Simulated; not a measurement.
# Where V_S-Na_Cd puts its levels in the gap of CdS (P6_3mc), part 2 of 2

Charge states of V_S-Na_Cd in CdS (P6_3mc), set against the band edges. Model: a cell of 72 host atoms with 1 site emptied and Na put on another atom's site.

Place-levels on r2SCAN runs: charge-transition levels and formation energies with image-charge correction and potential alignment at the atomic sites; PAW set soft_1.

So far. Step 3 (place-levels, r2SCAN): Under r2SCAN the gap is 1.63 eV, (+2/+1) 0.00 (with band filling), (+1/0) 1.69 (outside the gap), (0/−1) 0.80 eV; the steps are inverted, so the lowest state changes at (+1/−1) 1.24 eV.

## Step 4: Effect of the sampling

The relaxations' own energies give the levels at their sampling, for comparison.

levels.relax_mesh.yaml

```yaml
host:
  run: host.relax.run
states: [qm1.relax.run, qm1_M2.relax.run, q0_M1.relax.run, qp1.relax.run, qp1_M2.relax.run, qp2_M1.relax.run]
chemical_potentials:
  S:
    energy: -905.804739
    dataset: "<sha256 of the dataset>"
  Cd:
    energy: -8268.253598
    dataset: "<sha256 of the dataset>"
  Na:
    energy: -1488.616329
    dataset: <sha256 of the dataset>
```

The run is started by

```sh
$ dft place-levels levels.relax_mesh.yaml -- --threads 32 --pin off --max-ram 56524MiB --backend cuda --max-vram 78GiB
```

Output:

```text
[...]
(+1/0) 1.742 eV above the valence edge, in the conduction band; not on the lower envelope
[...]
formation energy of charge +2: +1.041 eV with the Fermi level at the valence edge
formation energy of charge +1: +1.041 eV with the Fermi level at the valence edge
formation energy of charge 0: +2.783 eV with the Fermi level at the valence edge
formation energy of charge -1: +3.628 eV with the Fermi level at the valence edge
  edges by r2scan, gap 1.632 eV; the host is sampled to repeats of 18.42 Å
[... the lines on each state left out ...]
```

Wall time 0.18 s (32 threads of Arm Neoverse V2, shared host).

Levels between neighbouring charges, in eV above the valence top:

```
                        gap (eV)  (+2/+1)  (+1/0)  (0/−1)
one point at (¼, ¼, ¼)      1.63     0.00    1.74    0.84
  a 2×2×2 shifted mesh      1.63     0.00    1.69    0.80
```

Going from one point at (¼, ¼, ¼) to a 2×2×2 shifted mesh moves the levels that carry no band-filling term by up to 0.06 eV and formation energies against the elements by up to 0.12 eV; band-filling terms, which differ between samplings, are in these energies.

## Step 5: place-levels, PBEsol

PBEsol on the same structure is run to see how far the result rests on the functional, though not on the errors that semilocal functionals share; the sampling changes too, to one point at (¼, ¼, ¼), so differences hold both changes.

qm1.pbesol/input.yaml

```yaml
crystal:
  checkpoint: "../qm1.relax.run"
  host: checkpoint
total_charge: -1
basis:
  ecutwfc: 420
  xc_grid: 2
hamiltonian:
  xc: pbesol
  pseudopotentials: { kind: paw, paw: { folder: soft_1 }, xc_functional: pbe }
kpoints:
  mp_grid: { grid: [1, 1, 1], shift: [0.25, 0.25, 0.25] }
scf:
  occupations: { method: fermi_dirac, width: 0.01 }
  max_iter: 100
output:
  forces: true
  eigenvalues: true
  charged_corrections:
    epsilon: [6.29, 6.29, 6.38]
    static_epsilon: [9.82, 9.82, 10.49]
    defect_position: [0.5, 0.333333, 0.46925]
  eigenstates: { localisation: true }
  populations: true
  band_densities: [{ bands: [v1, v1] }, { bands: [c1, c1] }]
  write_density: true
  write_potential: true
  volumetric_format: npy
checkpoint:
  write: "../qm1.pbesol.run"
  compress: false
  write_wavefunctions: false
  write_every: 100000
```

The job ended after 3.4 s (1 × NVIDIA GB200 with 32 threads; peak memory 1.7 GiB; 20 s of CPU time).

levels.pbesol.yaml

```yaml
host:
  run: host.pbesol.run
states: [qm1.pbesol.run, qm1_M2.pbesol.run, q0_M1.pbesol.run, qp1.pbesol.run, qp1_M2.pbesol.run, qp2_M1.pbesol.run]
geometry_from:
  qm1.pbesol.run: qm1.relax.run
  qm1_M2.pbesol.run: qm1_M2.relax.run
  q0_M1.pbesol.run: q0_M1.relax.run
  qp1.pbesol.run: qp1.relax.run
  qp1_M2.pbesol.run: qp1_M2.relax.run
  qp2_M1.pbesol.run: qp2_M1.relax.run
  host.pbesol.run: host.relax.run
chemical_potentials:
  S:
    energy: -884.879195
    dataset: "<sha256 of the dataset>"
  Cd:
    energy: -8184.132561
    dataset: "<sha256 of the dataset>"
  Na:
    energy: -1475.868459
    dataset: <sha256 of the dataset>
```

The run is started by

```sh
$ dft place-levels levels.pbesol.yaml -- --threads 32 --pin off --max-ram 56524MiB --backend cuda --max-vram 78GiB
```

Output:

```text
[...]
(+1/0) 1.777 eV above the valence edge, in the conduction band; not on the lower envelope
[...]
(+1/-1) 1.328 eV above the valence edge, in the conduction band: charges between them are lowest nowhere
formation energy of charge +2: +0.796 eV with the Fermi level at the valence edge
formation energy of charge +1: +0.796 eV with the Fermi level at the valence edge
formation energy of charge 0: +2.573 eV with the Fermi level at the valence edge
formation energy of charge -1: +3.452 eV with the Fermi level at the valence edge
  edges by pbesol, gap 1.036 eV; the host is sampled to repeats of 18.42 Å
[... the lines on each state left out ...]
```

The job ended after 0.38 s (32 threads).

Under PBEsol the gap is 1.04 eV, (+2/+1) 0.00 (with band filling), (+1/0) 1.78 (outside the gap), (0/−1) 0.88 eV.

## Step 6: Side by side

Levels between neighbouring charges, in eV above each run's own valence top:

```
                                        gap (eV)  (+2/+1)  (+1/0)  (0/−1)  GPU time a state at this stage (restarts are quicker than cold starts)
            r2SCAN, 2×2×2 shifted mesh      1.63     0.00    1.69    0.80                                                                    15 s
PBEsol on r2SCAN structures, (¼, ¼, ¼)      1.04     0.00    1.78    0.88                                                                   5.6 s
```

## Step 7: Results

```yaml
gap_of_the_host: 1.63 eV (r2SCAN)
level_plus_2_plus_1: 0.00 eV above the valence top (-0.33 eV above the valence top without the band-filling term)
level_plus_1_over_0: 1.69 eV above the valence top, past the conduction bottom, not a change between lowest states
level_0_minus_1: 0.80 eV above the valence top, not a change between lowest states
level_plus_1_minus_1: 1.24 eV above the valence top
lowest_of_the_charges_placed_just_above_the_valence_top_0p02_ev: +1
lowest_of_the_charges_placed_just_below_the_conduction_bottom_0p02_ev: −1
lowest_formation_energy_at_mid_gap_of_the_charges_run_cd_rich: 0.22 eV
lowest_formation_energy_at_mid_gap_of_the_charges_run_s_rich: 0.22 eV
```

Of the charges placed (−1, 0, +1 and +2), the lowest changes at 1.24 eV (+1/−1) above the valence top, in a gap of 1.63 eV. (+1/−1) passes over charge 0, which lies 0.44 eV above the two there; a lower structure or spin state of it, if missed, would change that. Charges below −1 were not placed, so these runs say nothing of levels that involve them. States placed: +2 at 1 μB; +1 at 0 μB and 2 μB; 0 at 1 μB; −1 at 0 μB and 2 μB. Other spin states or structures, where not listed, weren't placed. The program finds carriers beyond a band edge of the host and adds a band-filling term at charge +2 (-0.33 eV); steps to such a charge show no bound level, and a defect level inside a band would be read the same way. Na is taken at its element; compounds, which aren't counted here, bound the chemical potentials and would shift these formation energies. Going from one point at (¼, ¼, ¼) to a 2×2×2 shifted mesh moves the levels that carry no band-filling term by up to 0.06 eV and formation energies against the elements by up to 0.12 eV; band-filling terms, which differ between samplings, are in these energies. What this leaves open: r2SCAN makes the gap too small and tends to spread out bound carriers; spin–orbit coupling, which can matter with heavy atoms, is left out.

[Logs are printed without paths, hosts, clocks, repeated set-up lines and the standing remarks that a program may print on its own settings, such as how far it seeks lower states.]

[Hosts, paths, dates, database ids (printed as entryN), source tags and the programs' standing remarks are cut or masked in the printed files.]

[Where a table of states has a column of steps, it counts the stored structures, which are thinned; the runs took as many ionic steps or more.]

[A defect's name tells the site on which it was built; relaxed atoms can leave that site.]

[For some hosts the program warned that the k-mesh of the response run may be too coarse for force constants and the static dielectric constant; such warnings are not shown here.]
